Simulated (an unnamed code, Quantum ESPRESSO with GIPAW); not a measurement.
# From a field gradient to a quadrupolar line: 17O in Li2CO3 (Zabuyelite)

A plane-wave PAW calculation (PBEsol, the unnamed code) gives this electric field gradient, in 10²¹ V/m² and Cartesian axes, at one O site of Li2CO3 (Zabuyelite) (atom 5; bound to CLi2; site symmetry 2):

```
    -10.4046        0.0000       -3.6851
      0.0000       11.3772        0.0000
     -3.6851        0.0000       -0.9726
```

17O has spin 5/2, Q = -0.02558 barn and |γ|/2π = 5.7742 MHz/T. The cell is the C2/c form of a database entry, atoms relaxed, static and at 0 K. 

**Task.** Find C_Q, η_Q and ν_Q, and the shift and width of the central transition under fast MAS at 9.4 T and 18.8 T.

1. The tensor is symmetric and traceless. Its eigenvalues, ordered by size, are V_xx = 0.2964, V_yy = 11.3772 and V_zz = -11.6736.

2. η_Q = (V_xx − V_yy)/V_zz = 0.949.

3. C_Q = eQV_zz/h. One unit of 10²¹ V/m² with one barn gives 24.18 MHz, so C_Q = 24.18 × −0.02558 × −11.6736 = 7.220 MHz. A spectrum shows its size, not its sign.

4. ν_Q = 3C_Q/[2I(2I−1)] = 1.083 MHz in size, and P_Q = |C_Q|√(1 + η²/3) = 8.234 MHz.

5. The resonances lie at ν0 = 54.28 and 108.56 MHz, so ν_Q/ν0 is 0.020 at most and second order holds. The centre of gravity moves by δ_Q = −(3/40)(P_Q/ν0)² F × 10⁶ ppm, with F = [I(I+1) − 3/4]/[I²(2I−1)²] = 0.08: -138 ppm at 9.4 T and -34.5 ppm at 18.8 T.

6. Summing the second-order term over orientations gives a full width of 305 ppm (17 kHz) and 76.3 ppm (8.3 kHz). In ppm both fall as 1/B²: (9.4/18.8)² = 0.250. The spinning rate must pass the static width for this shape to show cleanly.

Measured cost: 1.2 s on 8 threads of Arm Neoverse V1, shared host (unnamed code, SCF and fields at the nuclei, PBEsol, Li2CO3, 12 atoms, k-mesh 4×4×3, cutoff 420 eV).

[Banner, clock, file and message-heading lines were taken out of the pw.x and gipaw.x logs.]

[Logs are printed without paths, hosts, clocks, repeated set-up lines and the standing remarks that a program may print on its own settings, such as how far it seeks lower states.]

[Hosts, paths, dates, database ids (printed as entryN), source tags and the programs' standing remarks are cut or masked in the printed files.]

[This study's Quantum ESPRESSO runs used a patched development version (8.0dev).]
